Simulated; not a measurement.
# Preparing CaLa2S4 (I-42d) as a host crystal, part 2 of 3

Aim: the runs on the perfect crystal CaLa2S4 (I-42d) that a defect calculation needs first.

Plane-wave PAW DFT, PBEsol; relaxation of the host's cell and atoms; PAW set soft_1 (the session's first sound run).

So far: Starting point; Host cell relaxation. The relaxed cell has a = 8.547, c = 8.593 Å (conventional setting).

### Step 3. Dielectric tensors of the host

The response to a uniform electric field gives the electronic dielectric tensor.

This step: plane-wave PAW DFPT, PBEsol; dielectric tensors, Born charges and zone-centre modes of the host; PAW set soft_1.

Contents of eps/input.yaml:

```yaml
crystal:
  lattice:
    - [-4.2736006223, 4.2736006223, 4.2965617594]
    - [4.2736006223, -4.2736006223, 4.2965617594]
    - [4.2736006223, 4.2736006223, -4.2965617594]
  atoms:
    - { symbol: Ca, position: [0.0, 0.0, 0.0] }
    - { symbol: Ca, position: [0.75, 0.25, 0.5] }
    - { symbol: La, position: [0.875, 0.4955702412, 0.1205702412] }
    - { symbol: La, position: [0.5044297588, 0.625, 0.3794297588] }
    - { symbol: La, position: [0.375, 0.7544297588, 0.8794297588] }
    - { symbol: La, position: [0.2455702412, 0.125, 0.6205702412] }
    - { symbol: S, position: [0.1231054503, 0.3751893999, 0.8971813318] }
    - { symbol: S, position: [0.1251893999, 0.3731054503, 0.3971813318] }
    - { symbol: S, position: [0.6248106001, 0.5219919319, 0.7479160504] }
    - { symbol: S, position: [0.9759241185, 0.7280080681, 0.6028186682] }
    - { symbol: S, position: [0.2719919319, 0.8748106001, 0.2479160504] }
    - { symbol: S, position: [0.6268945497, 0.0240758815, 0.7520839496] }
    - { symbol: S, position: [0.7740758815, 0.8768945497, 0.2520839496] }
    - { symbol: S, position: [0.4780080681, 0.2259241185, 0.1028186682] }
basis:
  ecutwfc: 420
hamiltonian:
  xc: pbesol
  pseudopotentials: { kind: paw, paw: { folder: soft_1 }, xc_functional: pbe }
kpoints:
  mp_grid: { grid: [4, 4, 4] }
scf:
  occupations: { method: fixed }
  max_iter: 100
phonons:
  method: dfpt
  dielectric: true
  rigid_motions: translations
```

Started as:

```sh
> dft run input.yaml --threads 4 --pin off --max-ram 15073MiB --backend cpu --events-out ev --progress --plain --runs-dir out
```

Numbers of over 12 decimals in the logs are rounded to 6 here.

What it wrote:

```text
[...]
Crystal: 14 atoms, lattice volume = 313.884 Å³
Basis set: ecut = 420 eV, 6115 PW (Γ), exchange–correlation on 120×120×120 points (8 copies of the dense FFT grid, shifted against one another)
Bands: 70, of which v1, the nominal top of the filled ones, is band 56 counted from 1 (55 counted from 0)
Symmetry: 8 space group operations
k-points: 36 of 64 (irreducible under 1 space group operation, time reversal used)
[...]
SCF iter   1: F=—  HF=-35345.152323 eV  |F-HF|=—  |Δ(HF+E_count)|=         —  Δρ=3.17e-2  dr2=4.93e0  ethr=3.10e-3  ⟨swp⟩=7.2  Hψ=9356  notcnv=0  defer=327
[...]
SCF iter  10: F=-35343.813986 eV  HF=-35343.813986 eV  |F-HF|=0.00e0  |Δ(HF+E_count)|=  6.55e-11  Δρ=8.86e-8  dr2=2.88e-11  ethr=1.00e-12  ⟨swp⟩=29.6  Hψ=24370  notcnv=0
SCF 1 converged in 10 iterations: F = -35343.813986 eV  dr2 = 2.88e-11
[...]
NSCF: frozen V_eff on 3 k-points
DFPT response loops at Γ: preconditioner auto → Resta (q_TF=auto, 2.298 Å⁻¹)  ε∞=5.6 (no band partly filled); β = 1.00, the filter's whole step (`scf.mixing.beta` (0.50) is not read by the response loops at its default; [...]
── the response to a field inside a basis, on 4×4×4 k-points: an SCF that follows is theirs, and a resumed run solves both again ──
Bands: 57, of which v1, the nominal top of the filled ones, is band 56 counted from 1 (55 counted from 0)
k-points: 11 of 64 (time reversal used)
[...]
Eigensolver: Dense (11 Hₖ)
SCF iter   1: F=—  HF=-35343.262983 eV  |F-HF|=—  |Δ(HF+E_count)|=         —  Δρ=5.00e-4  dr2=3.28e-4  ethr=1.00e-1
[...]
SCF iter   5: F=-35343.263077 eV  HF=-35343.263077 eV  |F-HF|=2.65e-9  |Δ(HF+E_count)|=   1.46e-7  Δρ=1.54e-6  dr2=9.63e-9  ethr=2.28e-10
SCF 1 converged in 5 iterations: F = -35343.263077 eV  dr2 = 9.63e-9
[...]
SCF converged after 10 iterations
Free energy (F): -35343.813986 eV
[...]
Internal energy: -35343.813986 eV  (E = F + TS)
E sigma→0 (E₀):  -35343.813986 eV
Fermi energy:    8.946255 eV
[...]
--- Band table (eV; the first three rows and the last of 36) ---
[...]
[... further k-points left out ...]
--- Phonons (Γ-DFPT): 8 representative perturbations + reference, on 36 of 64 k-points (Σ response iterations 32) ---
  k mesh reduced under 1 symmetry operation, with k and −k counted as one. Each operation leaves every solved perturbation unchanged. A smaller set is not considered because the run solves the response to a homogeneous field
  ASR residual: 5.224e-5 → 0.000e0 eV/Å²; symmetrization residual: 5.607e-6 eV/Å²
  ASR residual per site (eV/Å²): 4.22e-5 4.22e-5 3.16e-5 3.16e-5 3.16e-5 3.16e-5 5.22e-5 5.22e-5 5.22e-5 5.22e-5 5.22e-5 5.22e-5 5.22e-5 5.22e-5
  Γ frequencies (cm⁻¹): 0.00 0.00 0.00 91.79 92.96 96.02 96.02 97.91 100.49 123.08 123.08 133.72 139.35 143.70 143.70 155.00 159.60 159.60 172.01 176.93 177.14 188.17 188.17 195.45 195.45 199.50 205.60 205.60 214.96 214.96 218.57 226.47 226.79 234.15 234.15 [...]
  ε∞ (high-frequency dielectric tensor):
        7.842086     0.000000    -0.000000
        0.000000     7.842086    -0.000000
       -0.000000    -0.000000     7.912210
  ε⁰ (static dielectric tensor: ions relaxed, cell fixed):
       19.333178     0.000000    -0.000000
        0.000000    19.333178    -0.000000
       -0.000000    -0.000000    21.069062
  ε⁰ − ε∞ (ionic part):
       11.491093     0.000000    -0.000000
        0.000000    11.491093    -0.000000
       -0.000000    -0.000000    13.156851
  softest optical mode at Γ: 91.79 cm⁻¹; the repairs (sum rule, projections) moved no ω² at Γ by more than (1.62 cm⁻¹)²
  Born effective charges Z* (e; rows j = field, columns β = displacement):
    site 0:
         2.45658   -0.06223   -0.00000
         0.06223    2.45658   -0.00000
        -0.00000    0.00000    2.76916
    site 1:
         2.45658    0.06223   -0.00000
        -0.06223    2.45658    0.00000
        -0.00000    0.00000    2.76916
    site 2:
         3.94898   -0.00000   -0.00000
        -0.00000    4.34725    0.21304
        -0.00000    0.16850    3.97207
    site 3:
         4.34725   -0.00000   -0.21304
        -0.00000    3.94898    0.00000
        -0.16850    0.00000    3.97207
    site 4:
         3.94898    0.00000   -0.00000
         0.00000    4.34725   -0.21304
        -0.00000   -0.16850    3.97207
    site 5:
         4.34725    0.00000    0.21304
         0.00000    3.94898   -0.00000
         0.16850    0.00000    3.97207
    site 6:
        -3.02973   -0.08462    0.22837
        -0.09220   -2.34668    0.15097
         0.40054    0.04123   -2.67832
    site 7:
        -2.34668   -0.09220    0.15097
        -0.08462   -3.02973    0.22837
         0.04123    0.40054   -2.67832
    site 8:
        -2.34668    0.09220   -0.15097
         0.08462   -3.02973    0.22837
        -0.04123    0.40054   -2.67832
    site 9:
        -2.34668   -0.09220   -0.15097
        -0.08462   -3.02973   -0.22837
        -0.04123   -0.40054   -2.67832
    site 10:
        -3.02973    0.08462    0.22837
[...]
site 11:
[...]
site 12:
[...]
site 13:
[...]
Z* charge neutrality: 9.110e-2 e pre-enforcement
  solved inside a basis spanned on kpoints, on 4×4×4 k-points, its susceptibility summed on 8×8×8: ε∞ is read to err by 2.8e-2, Z* by 3.5e-2 e (field_mesh: kpoints solves on kpoints); Z* is corrected for what the basis lacks
  optical modes at Γ without the LO–TO term, one row a degenerate level:
      ω (cm⁻¹)  modes    IR ((D/Å)²/amu)
[...]
optical modes at Γ + LO–TO along q̂ = [1.0000, 0.0000, 0.0000]:
      ω (cm⁻¹)  modes    IR ((D/Å)²/amu)
[...]
optical modes at Γ + LO–TO along q̂ = [0.0000, 1.0000, 0.0000]:
      ω (cm⁻¹)  modes    IR ((D/Å)²/amu)
[...]
optical modes at Γ + LO–TO along q̂ = [0.0000, 0.0000, 1.0000]:
      ω (cm⁻¹)  modes    IR ((D/Å)²/amu)
[...]
214.96      2            13.4564
        216.35      1             0.2659
        226.47      1             0.0000
        226.79      1             0.0000
        234.15      2             6.8204
        247.68      1             0.0000
        251.44      1             0.0000
        257.82      1             0.0000
        264.31      1             0.0000
        284.13      2             2.1031
        286.65      1             0.0000
        296.60      1            60.3169
```

Elapsed: 3.6 min, on 4 threads of Intel Xeon 6975P-C (Granite Rapids), shared host; peak memory 4.1 GiB.

Electronic dielectric tensor:

```
7.84 0.00 0.00
0.00 7.84 0.00
0.00 0.00 7.91
```

Static dielectric tensor:

```
19.33  0.00  0.00
 0.00 19.33  0.00
 0.00  0.00 21.07
```

The principal values of the electronic dielectric tensor are 7.84, 7.84 and 7.91. The principal values of the static dielectric tensor are 19.33, 19.33 and 21.07.

### Step 4. Primitive cell on a dense mesh

A dense mesh gives the host's converged energy, against which the supercell's sampling is tested.

This step: plane-wave PAW DFT, PBEsol; single point of the host's primitive cell on a dense mesh; PAW set soft_1.

dense/input.yaml, as its differences from eps/input.yaml of step 3:

```diff
@@ -22,2 +22,3 @@
   ecutwfc: 420
+  xc_grid: 2
 hamiltonian:
@@ -26,9 +27,5 @@
 kpoints:
-  mp_grid: { grid: [4, 4, 4] }
+  mp_grid: { grid: [5, 5, 5] }
 scf:
-  occupations: { method: fixed }
-  max_iter: 100
-phonons:
-  method: dfpt
-  dielectric: true
-  rigid_motions: translations
+  occupations: { method: fermi_dirac, width: 0.01 }
+  max_iter: 80
```

What it wrote:

```text
[...]
Crystal: 14 atoms, lattice volume = 313.884 Å³
Basis set: ecut = 420 eV, 6115 PW (Γ), exchange–correlation on 100×100×100 points (8 copies of the dense FFT grid, shifted against one another)
Bands: 70, of which v1, the nominal top of the filled ones, is band 56 counted from 1 (55 counted from 0)
Symmetry: 8 space group operations
[...]
k-points: 18 of 125 (time reversal used)
[...]
SCF iter   1: F=—  HF=-35345.151354 eV  |F-HF|=—  |Δ(HF+E_count)|=         —  Δρ=3.16e-2  dr2=4.88e0  ethr=3.10e-3  ⟨swp⟩=8.7  Hψ=5869  notcnv=0
[...]
SCF iter   8: F=-35343.814090 eV  HF=-35343.814090 eV  |F-HF|=6.11e-10  |Δ(HF+E_count)|=   1.19e-7  Δρ=2.26e-6  dr2=1.80e-8  ethr=2.80e-10  ⟨swp⟩=3.0  Hψ=2635  notcnv=0
SCF 1 converged in 8 iterations: F = -35343.814090 eV  dr2 = 1.80e-8
[...]
SCF converged after 8 iterations
Free energy (F): -35343.814090 eV
[...]
Internal energy: -35343.814090 eV  (E = F + TS)
E sigma→0 (E₀):  -35343.814090 eV
Fermi energy:    9.895345 eV
[...]
```

Elapsed: 4.5 s, on 4 threads; peak memory 0.97 GiB; 17 s of CPU time.

### Step 5. Self-consistent run

This step: plane-wave PAW DFT, PBEsol; single point of the defect-free supercell, a test of its k-points; PAW set soft_1.

System of this step: CaLa2S4 (I-42d). The structure is tetragonal, space group I-42d (No. 122). Conventional cell: a = 8.547 Å, b = 8.547 Å, c = 8.593 Å, α = 90.00°, β = 90.00°, γ = 90.00°. Nearest to Ca lie 8 S at 2.86 to 3.06 Å. Nearest to La lie 8 S at 2.88 to 3.09 Å. S has 2 Ca at 2.86 to 3.06 Å and 4 La at 2.88 to 3.09 Å nearest. Farther neighbours and most contacts between anions are not listed.

Contents of pristine.sampling/input.yaml:

```yaml
crystal:
  lattice:
    - [8.5472012447, 0.0, 0.0]
    - [0.0, 8.5472012447, 0.0]
    - [0.0, 0.0, 8.5931235187]
  atoms:
    - { symbol: Ca, position: [0.0, 0.0, 0.0] }
    - { symbol: Ca, position: [0.5, 0.5, 0.5] }
    - { symbol: Ca, position: [0.0, 0.5, 0.25] }
    - { symbol: Ca, position: [0.5, 0.0, 0.75] }
    - { symbol: La, position: [0.3705702412, 0.75, 0.125] }
    - { symbol: La, position: [0.8705702412, 0.25, 0.625] }
    - { symbol: La, position: [0.25, 0.1294297588, 0.375] }
    - { symbol: La, position: [0.75, 0.6294297588, 0.875] }
    - { symbol: La, position: [0.1294297588, 0.75, 0.625] }
    - { symbol: La, position: [0.6294297588, 0.25, 0.125] }
    - { symbol: La, position: [0.25, 0.3705702412, 0.875] }
    - { symbol: La, position: [0.75, 0.8705702412, 0.375] }
    - { symbol: S, position: [0.0746326407, 0.8225486911, 0.3005567592] }
    - { symbol: S, position: [0.5746326407, 0.3225486911, 0.8005567592] }
    - { symbol: S, position: [0.3225486911, 0.0746326407, 0.0505567592] }
    - { symbol: S, position: [0.8225486911, 0.5746326407, 0.5505567592] }
    - { symbol: S, position: [0.3225486911, 0.4253673593, 0.1994432408] }
    - { symbol: S, position: [0.8225486911, 0.9253673593, 0.6994432408] }
    - { symbol: S, position: [0.1774513089, 0.4253673593, 0.5505567592] }
    - { symbol: S, position: [0.6774513089, 0.9253673593, 0.0505567592] }
    - { symbol: S, position: [0.4253673593, 0.8225486911, 0.4494432408] }
    - { symbol: S, position: [0.9253673593, 0.3225486911, 0.9494432408] }
    - { symbol: S, position: [0.0746326407, 0.6774513089, 0.9494432408] }
    - { symbol: S, position: [0.5746326407, 0.1774513089, 0.4494432408] }
    - { symbol: S, position: [0.1774513089, 0.0746326407, 0.6994432408] }
    - { symbol: S, position: [0.6774513089, 0.5746326407, 0.1994432408] }
    - { symbol: S, position: [0.4253673593, 0.6774513089, 0.8005567592] }
    - { symbol: S, position: [0.9253673593, 0.1774513089, 0.3005567592] }
basis:
  ecutwfc: 420
  xc_grid: 2
hamiltonian:
  xc: pbesol
  pseudopotentials: { kind: paw, paw: { folder: soft_1 }, xc_functional: pbe }
kpoints:
  mp_grid: { grid: [1, 1, 1] }
scf:
  occupations: { method: fermi_dirac, width: 0.01 }
  max_iter: 80
```

What it wrote:

```text
[...]
Crystal: 28 atoms, lattice volume = 627.768 Å³
Basis set: ecut = 420 eV, 12245 PW (Γ), exchange–correlation on 120×120×120 points (8 copies of the dense FFT grid, shifted against one another)
Bands: 140, of which v1, the nominal top of the filled ones, is band 112 counted from 1 (111 counted from 0)
Symmetry: 16 space group operations
[...]
k-points: 1
[...]
SCF iter   1: F=—  HF=-70686.580347 eV  |F-HF|=—  |Δ(HF+E_count)|=         —  Δρ=3.16e-2  dr2=9.60e0  ethr=3.10e-3  ⟨swp⟩=9.0  Hψ=637  notcnv=0
[...]
SCF iter   8: F=-70684.083197 eV  HF=-70684.083197 eV  |F-HF|=5.75e-9  |Δ(HF+E_count)|=   6.58e-7  Δρ=2.70e-6  dr2=5.57e-8  ethr=2.80e-10  ⟨swp⟩=4.0  Hψ=358  notcnv=0
SCF 1 converged in 8 iterations: F = -70684.083197 eV  dr2 = 5.57e-8
[...]
SCF converged after 8 iterations
Free energy (F): -70684.083197 eV
[...]
Internal energy: -70684.083197 eV  (E = F + TS)
E sigma→0 (E₀):  -70684.083197 eV
Fermi energy:    9.938796 eV
[...]
```

Run time: 1.1 s. Hardware: 4 threads; peak memory 0.68 GiB; 3.5 s of CPU time.

Numbers from this step:

```
energy over dense mesh : 0.1266 eV/atom
```

### Step 6. Defect free supercell relaxed from its symmetric sites

This cell, the one that will hold the defects, is built from the relaxed host. Its coarser k-points can move the atoms a little, so it is relaxed from the symmetric sites, as the reference for the test of stability.

This step: plane-wave PAW DFT, PBEsol; relaxation of the defect-free supercell from its symmetric sites; PAW set soft_1.

pristine.symmetric/input.yaml, as its differences from pristine.sampling/input.yaml of step 5:

```diff
@@ -41,3 +41,3 @@
 kpoints:
-  mp_grid: { grid: [1, 1, 1] }
+  mp_grid: { grid: [2, 2, 2], shift: [0.5, 0.5, 0.5] }
 scf:
@@ -45 +45,12 @@
   max_iter: 80
+output:
+  forces: true
+relax:
+  f_tol: 0.01
+  max_steps: 60
+  escape_saddle: false
+checkpoint:
+  write: "../pristine.symmetric.run"
+  compress: false
+  write_wavefunctions: false
+  write_every: 100000
```

What it wrote:

```text
[...]
Crystal: 28 atoms, lattice volume = 627.768 Å³
Basis set: ecut = 420 eV, 12245 PW (Γ), exchange–correlation on 120×120×120 points (8 copies of the dense FFT grid, shifted against one another)
Bands: 140, of which v1, the nominal top of the filled ones, is band 112 counted from 1 (111 counted from 0)
Symmetry: 16 space group operations
[...]
k-points: 1 of 8 (time reversal used)
[...]
SCF iter   1: F=—  HF=-70690.375865 eV  |F-HF|=—  |Δ(HF+E_count)|=         —  Δρ=3.16e-2  dr2=9.75e0  ethr=3.10e-3  ⟨swp⟩=10.0  Hψ=658  notcnv=0
[...]
SCF iter   7: F=-70687.698584 eV  HF=-70687.698584 eV  |F-HF|=1.16e-7  |Δ(HF+E_count)|=   6.44e-6  Δρ=1.04e-5  dr2=8.29e-7  ethr=1.12e-9  ⟨swp⟩=6.0  Hψ=528  notcnv=0
SCF 1 converged in 7 iterations: F = -70687.698584 eV  dr2 = 8.29e-7
[...]
relax step   1: F+E_penalty+E_count = -70687.69858371 eV  Δ(F+E_penalty+E_count) = +0.000e0 eV  max|allowed force component| = 8.735e-3 eV/Å  Δτ_max = 0.0000 Å  (7 SCF iters, dr2 threshold 2.50e-6 eV, accepted)
[...]
SCF iter   3: F=-70687.698584 eV  HF=-70687.698584 eV  |F-HF|=6.40e-10  |Δ(HF+E_count)|=   1.08e-7  Δρ=1.14e-6  dr2=1.13e-8  ethr=4.46e-11  ⟨swp⟩=3.0  Hψ=489  notcnv=0
SCF 2 converged in 3 iterations: F = -70687.698584 eV  dr2 = 1.13e-8
relax step   2: F+E_penalty+E_count = -70687.69858382 eV  Δ(F+E_penalty+E_count) = -1.112e-7 eV  max|allowed force component| = 8.728e-3 eV/Å  Δτ_max = 0.0000 Å  (3 SCF iters, accepted)
SCF converged after 3 iterations
Free energy (F): -70687.698584 eV
[...]
Internal energy: -70687.698584 eV  (E = F + TS)
E sigma→0 (E₀):  -70687.698584 eV
Fermi energy:    9.905279 eV
[...]
--- Forces (eV/Å), atoms counted from 1 ---
  atom   1  Ca    -0.00000000     0.00000000    -0.00000000
  atom   2  Ca    -0.00000000     0.00000000    -0.00000000
  atom   3  Ca    -0.00000000    -0.00000000    -0.00000000
  atom   4  Ca    -0.00000000    -0.00000000    -0.00000000
  atom   5  La     0.00108774     0.00000000     0.00000000
  atom   6  La     0.00108774     0.00000000     0.00000000
  atom   7  La     0.00000000    -0.00108774    -0.00000000
  atom   8  La     0.00000000    -0.00108774     0.00000000
  atom   9  La    -0.00108774    -0.00000000     0.00000000
  atom  10  La    -0.00108774    -0.00000000    -0.00000000
  atom  11  La     0.00000000     0.00108774     0.00000000
  atom  12  La     0.00000000     0.00108774    -0.00000000
  atom  13  S      0.00872761     0.00104529    -0.00048111
  atom  14  S      0.00872761     0.00104529    -0.00048111
  atom  15  S      0.00104529     0.00872761    -0.00048111
  atom  16  S      0.00104529     0.00872761    -0.00048111
  atom  17  S      0.00104529    -0.00872761     0.00048111
  atom  18  S      0.00104529    -0.00872761     0.00048111
  atom  19  S     -0.00104529    -0.00872761    -0.00048111
  atom  20  S     -0.00104529    -0.00872761    -0.00048111
  atom  21  S     -0.00872761     0.00104529     0.00048111
  atom  22  S     -0.00872761     0.00104529     0.00048111
  atom  23  S      0.00872761    -0.00104529     0.00048111
  atom  24  S      0.00872761    -0.00104529     0.00048111
  atom  25  S     -0.00104529     0.00872761     0.00048111
  atom  26  S     -0.00104529     0.00872761     0.00048111
  atom  27  S     -0.00872761    -0.00104529    -0.00048111
  atom  28  S     -0.00872761    -0.00104529    -0.00048111
  max |Σ_I F_I| component: 1.76e-17 eV/Å
--- Relaxed structure (2 steps of the walk, 2 accepted, 0 SCFs on fresh bases) ---
  F+E_penalty+E_count = -70687.69858382 eV   max|allowed force component| = 8.728e-3 eV/Å
  atoms:
    - { symbol: Ca, position: [0.0, 0.0, 0.0] }
    - { symbol: Ca, position: [0.5, 0.5, 0.500000] }
    - { symbol: Ca, position: [0.0, 0.5, 0.250000] }
    - { symbol: Ca, position: [0.5, 0.0, 0.750000] }
    - { symbol: La, position: [0.3705702412, 0.75, 0.125000] }
    - { symbol: La, position: [0.870570, 0.25, 0.625000] }
    - { symbol: La, position: [0.25, 0.1294297588, 0.375000] }
    - { symbol: La, position: [0.75, 0.6294297588, 0.875000] }
    - { symbol: La, position: [0.1294297588, 0.75, 0.625000] }
    - { symbol: La, position: [0.6294297588, 0.25, 0.125000] }
    - { symbol: La, position: [0.25, 0.3705702412, 0.875000] }
    - { symbol: La, position: [0.75, 0.870570, 0.375000] }
    - { symbol: S, position: [0.0746326407, 0.8225486911, 0.300557] }
    - { symbol: S, position: [0.5746326407, 0.3225486911, 0.800557] }
    - { symbol: S, position: [0.3225486911, 0.0746326407, 0.050557] }
    - { symbol: S, position: [0.8225486911, 0.5746326407, 0.550557] }
    - { symbol: S, position: [0.3225486911, 0.4253673593, 0.199443] }
    - { symbol: S, position: [0.8225486911, 0.925367, 0.699443] }
    - { symbol: S, position: [0.1774513089, 0.4253673593, 0.550557] }
    - { symbol: S, position: [0.6774513089, 0.925367, 0.050557] }
    - { symbol: S, position: [0.4253673593, 0.8225486911, 0.449443] }
    - { symbol: S, position: [0.925367, 0.3225486911, 0.949443] }
    - { symbol: S, position: [0.0746326407, 0.6774513089, 0.949443] }
    - { symbol: S, position: [0.5746326407, 0.1774513089, 0.449443] }
    - { symbol: S, position: [0.1774513089, 0.0746326407, 0.699443] }
    - { symbol: S, position: [0.6774513089, 0.5746326407, 0.199443] }
    - { symbol: S, position: [0.4253673593, 0.6774513089, 0.800557] }
    - { symbol: S, position: [0.925367, 0.1774513089, 0.300557] }
```

Run time: 2.7 s. Hardware: 4 threads; peak memory 0.88 GiB; 9.4 s of CPU time.

Hardly anything moved in the relaxation; the energy changed by under 0.2 meV an atom.

[end of part 2 of 3]

[Logs are printed without paths, hosts, clocks, repeated set-up lines and the standing remarks that a program may print on its own settings, such as how far it seeks lower states.]

[Hosts, paths, dates, database ids (printed as entryN), source tags and the programs' standing remarks are cut or masked in the printed files.]

[Runs of the host that timed out are not shown.]

[For some hosts the program warned that the k-mesh of the response run may be too coarse for force constants and the static dielectric constant; such warnings are not always shown.]
